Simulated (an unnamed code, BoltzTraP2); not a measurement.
# Band extrema and thermoelectric coefficients of NaHF2, part 2 of 4

How do electrons and holes move in NaHF2? Find the band edges, their curvature and the transport coefficients against doping.

unnamed code; DFT PBEsol+D3(BJ), scalar-relativistic, plane waves, PAW.

So far, gap on the ground-state mesh (eV): step 2 (a first look on a coarse mesh) 6.41; step 3 (relaxing cell and atoms, k-mesh 6×6×8, smearing width 0.02 eV) 6.68.

## 5. Bands over the whole zone

Transport needs the bands over the whole zone. They are solved at fixed density on 10×10×12 points, with empty bands.

Input file input.yaml:

```yaml
crystal:
  lattice:
    - [2.4785411824, -2.8231569942, -0.0256043023]
    - [2.4785411824, 2.8231569942, -0.0256043023]
    - [-0.5375324893, 0.0, 3.0937329482]
  atoms:
    - { symbol: Na, position: [0.2613265296, 0.7386734704, 0.5] }
    - { symbol: H, position: [0.9018517978, 0.0981482022, 0.0] }
    - { symbol: F, position: [0.1295378496, 0.2886141769, 0.9006883906] }
    - { symbol: F, position: [0.7113858231, 0.8704621504, 0.0993116094] }
kpoints:
  mp_grid: { grid: [6, 6, 8] }
  band_path:
    path:
      - [[0.0, 0.0, 0.0], [0.0, 0.0, 0.5], [-0.48933525, 0.48933525, 0.5]]
      - [[-0.51066475, -0.48933525, 0.5], [-0.5, -0.5, 0.5], [0.0, 0.0, 0.0], [-0.5, 0.5, 0.0]]
      - [[-0.5, 0.0, 0.5], [0.0, 0.0, 0.0], [-0.5, 0.0, 0.0]]
    npoints: 8
hamiltonian:
  xc: pbesol
  dispersion: d3bj
scf:
  occupations: { method: gaussian, width: 0.01 }
  n_extra_bands: 10
output:
  eigenvalues: true
  boltztrap: { nscf_kmesh: [10, 10, 12] }
checkpoint:
  read: start.run
  write: ck
  compress: false
  write_wavefunctions: false
  write_every: 100000
```

The run is started by

```console
$ dft run input.yaml --threads 2 --pin off --max-ram 5120MiB --backend cpu --events-out ev --progress --plain --runs-dir out
```

Numbers of over 12 decimals in the logs are rounded to 6 here.

Output:

```text
Warning: checkpoint.read: basis.xc_grid differs: saved 2, current 1 (points along each axis for each point of the dense box; where the key is left out runs that use forces, runs that use the stress, dielectric runs by a finite field, finite-displacement phonons, runs of phonons.displacement_patterns under a GGA or a meta-GGA, phonons by method: dfpt, dielectric runs by the response, runs on support functions, runs on [...]
[...]
Crystal: 4 atoms, lattice volume = 43.218 Å³
Basis set: ecut = 420 eV, 853 PW (Γ)
Bands: 22, of which v1, the nominal top of the filled ones, is band 12 counted from 1 (11 counted from 0)
Symmetry: 2 space group operations
[...]
k-points: 89 of 288 (time reversal used)
[...]
SCF iter   2: F=-3095.949531 eV  HF=-3095.949531 eV  |F-HF|=2.10e-10  |Δ(HF+E_count)|=   2.06e-8  Δρ=1.53e-6  dr2=4.05e-10  ethr=7.88e-12  ⟨swp⟩=4.0  Hψ=5306  notcnv=0
SCF 1 converged in 2 iterations: F = -3095.949531 eV  dr2 = 4.05e-10
[...]
NSCF: frozen V_eff on 59 k-points
[...]
SCF converged after 2 iterations
Free energy (F): -3095.949531 eV
[...]
Internal energy: -3095.949531 eV  (E = F + TS)
E sigma→0 (E₀):  -3095.949531 eV
Fermi energy:    2.683698 eV
[...]
--- Band table (eV; the first three rows and the last of 89) ---
  k-point 0: bands = [... 8 lower, -1.3996, -1.3499, -1.1760, -1.1079, 6.0223, 12.5351, 15.2198, 16.2169, ... 6 higher]
  k-point 1: bands = [... 8 lower, -1.6556, -1.3631, -1.2124, -1.0362, 6.4178, 12.6299, 15.0435, 15.8174, ... 6 higher]
  k-point 2: bands = [... 8 lower, -1.7041, -1.4061, -1.2104, -1.0411, 7.4406, 12.7657, 13.9388, 16.0509, ... 6 higher]
  k-point 88: bands = [... 8 lower, -2.4602, -1.4605, -1.1700, -0.7477, 11.2485, 13.6763, 13.7470, 14.1310, ... 6 higher]
```

Run time: 16 s. Hardware: 2 threads of Arm Neoverse V1, shared host; peak memory 0.38 GiB.

Numbers from this step:

| Property | Result |
| --- | --- |
| free energy | -3095.9495 eV |

The electronic bands at the labelled points (eV, zero at the Fermi level of the run; v1 is the highest filled band, c1 the lowest empty one):

```csv
point,v4,v3,v2,v1,c1
Γ,-4.08,-4.03,-3.86,-3.79,3.34
halfway,-4.39,-4.09,-3.89,-3.73,4.76
A,-4.36,-4.11,-3.87,-3.81,7.52
halfway,-4.62,-4.01,-3.94,-3.81,8.15
I2,-5.14,-4.14,-3.85,-3.43,8.56
jump to I,-5.14,-4.14,-3.85,-3.43,8.56
halfway,-5.14,-4.14,-3.85,-3.43,8.56
M2,-5.14,-4.14,-3.85,-3.43,8.56
halfway,-4.82,-4.45,-3.86,-3.61,6.06
Γ,-4.08,-4.03,-3.86,-3.79,3.34
halfway,-4.11,-3.96,-3.90,-3.69,4.97
Y,-4.03,-3.97,-3.79,-3.34,7.93
jump to L2,-4.56,-4.34,-4.21,-3.82,8.37
halfway,-4.56,-4.36,-3.98,-3.68,5.38
Γ,-4.08,-4.03,-3.86,-3.79,3.34
halfway,-4.28,-4.05,-3.95,-3.83,4.39
V2,-4.36,-4.16,-3.92,-3.87,6.44
```

The electronic bands as a text plot (rows in eV; labels by their first letter):

```
    8.3 |           ++++++++++                   +
    7.7 |        +++                           ++
    7.1 |       +             ++              +   +
    6.5 |                                    +     +
    5.9 |      +                +           +                   +
    5.3 |     +                  ++                 ++         +
    4.7 |    +                             +          +       +
    4.1 |   +                      +      +            +    ++
    3.5 |+++                        ++++++              ++++
    2.9 |
    2.3 |
    1.8 |
    1.2 |
    0.6 |
    0.0 |
   -0.6 |
   -1.2 |
   -1.8 |
   -2.4 |
   -3.0 |
   -3.6 |********************************************************
   -4.2 |********************************************************
   -4.8 |  ***       ****    *********    **     *******   ******
   -5.4 |     ****************              *******
         Γ       A       IMI          Γ       Y|L         Γ     V
```

The path shows an indirect gap of 6.68 eV (valence top at Y, conduction bottom at Γ). The least direct gap is 7.13 eV.

## 6. Effective masses

Central differences along 13 directions give the curvature at each extremum. Two step lengths are used, which the caption names.

input.yaml, the sections that differ from step 5:

```yaml
kpoints:
  mp_grid: { grid: [6, 6, 8] }
output:
  eigenvalues: true
  eigenstates:
    kpoints:
      - [0.0, 0.0, 0.0]
      - [0.003155777, 0.003155777, -0.000684408]
      - [-0.003594555, 0.003594555, 0.0]
      - [-3.26e-05, -3.26e-05, 0.003939063]
      - [-0.000310263, 0.004773205, -0.000483949]
      - [0.004773205, -0.000310263, -0.000483949]
      - [0.002208419, 0.002208419, 0.002301389]
      - [0.002254523, 0.002254523, -0.003269288]
      [... 98 more points cut here ...]
# crystal, hamiltonian, scf, checkpoint: as in step 5
```

Output:

```text
[...]
Crystal: 4 atoms, lattice volume = 43.218 Å³
Basis set: ecut = 420 eV, 853 PW (Γ)
Bands: 22, of which v1, the nominal top of the filled ones, is band 12 counted from 1 (11 counted from 0)
Symmetry: 2 space group operations
[...]
k-points: 89 of 288 (time reversal used)
[...]
SCF iter   2: F=-3095.949531 eV  HF=-3095.949531 eV  |F-HF|=2.10e-10  |Δ(HF+E_count)|=   2.06e-8  Δρ=1.53e-6  dr2=4.05e-10  ethr=7.88e-12  ⟨swp⟩=4.0  Hψ=5306  notcnv=0
SCF 1 converged in 2 iterations: F = -3095.949531 eV  dr2 = 4.05e-10
[...]
SCF converged after 2 iterations
Free energy (F): -3095.949531 eV
[...]
Internal energy: -3095.949531 eV  (E = F + TS)
E sigma→0 (E₀):  -3095.949531 eV
Fermi energy:    2.683698 eV
[...]
--- Band table (eV; the first three rows and the last of 89) ---
  k-point 0: bands = [... 8 lower, -1.3996, -1.3499, -1.1760, -1.1079, 6.0223, 12.5351, 15.2198, 16.2169, ... 6 higher]
  k-point 1: bands = [... 8 lower, -1.6556, -1.3631, -1.2124, -1.0362, 6.4178, 12.6299, 15.0435, 15.8174, ... 6 higher]
  k-point 2: bands = [... 8 lower, -1.7041, -1.4061, -1.2104, -1.0411, 7.4406, 12.7657, 13.9388, 16.0509, ... 6 higher]
  k-point 88: bands = [... 8 lower, -2.4602, -1.4605, -1.1700, -0.7477, 11.2485, 13.6763, 13.7470, 14.1310, ... 6 higher]
```

It took 7.2 s on 2 threads; peak memory 0.35 GiB.

Numbers from this step:

| Quantity | Value |
| --- | --- |
| gap | 6.677 eV |
| least direct gap at the extrema | 7.130 eV |

Principal masses from central differences at 0.008 and 0.03 1/Å; none where several bands meet, where no mass tensor could be fitted or where the gap at the point is too small for a parabola. Band extrema:

| band | point | k1 | k2 | k3 | valleys in the zone | degeneracy | E - E_VBM (eV) | direct gap there (eV) | m1 (m_e) | m2 (m_e) | m3 (m_e) | DOS mass of one valley (m_e) | conductivity mass (m_e) | non-parabolicity (1/eV) |
| --- | --- | --- | --- | --- | --- | --- | --- | --- | --- | --- | --- | --- | --- | --- |
| conduction | Γ | 0 | 0 | 0 | 1 | 1 | 6.677 | 7.13 | 0.567 | 0.602 | 0.603 | 0.59 | 0.59 | - |
| valence | Y | -0.5 | -0.5 | 0 | 1 | 1 | 0 | 11.27 | 1.96 | 4.97 | 16.3 | 5.41 | 3.88 | - |

Cartesian directions of the cell. Directional masses, by row:

| band | point | branch from the edge | offset from the edge (eV) | m along 100 (m_e) | m along 010 (m_e) | m along 001 (m_e) | m along 110 (m_e) | m along 101 (m_e) | m along 011 (m_e) | m along 111 (m_e) |
| --- | --- | --- | --- | --- | --- | --- | --- | --- | --- | --- |
| conduction | Γ | 1 | 0 | 0.574 | 0.602 | 0.595 | 0.588 | 0.599 | 0.599 | 0.6 |
| valence | Y | 1 | 0 | 4.96 | 1.96 | 15.7 | 2.8 | 6.83 | 3.48 | 3.86 |

Band alignment, in eV, zero at the valence-band maximum:

```csv
,energy (eV)
conduction Γ,6.68
valence Y,0.00
```

The refined gap is 6.677 eV, within a few meV of the value on the ground-state mesh.

[end of part 2 of 4]

[Launcher and loader lines and one remark on files are left out of these logs.]

[Logs are printed without paths, hosts, clocks, repeated set-up lines and the standing remarks that a program may print on its own settings, such as how far it seeks lower states.]

[Hosts, paths, dates, database ids (printed as entryN), source tags and the programs' standing remarks are cut or masked in the printed files.]
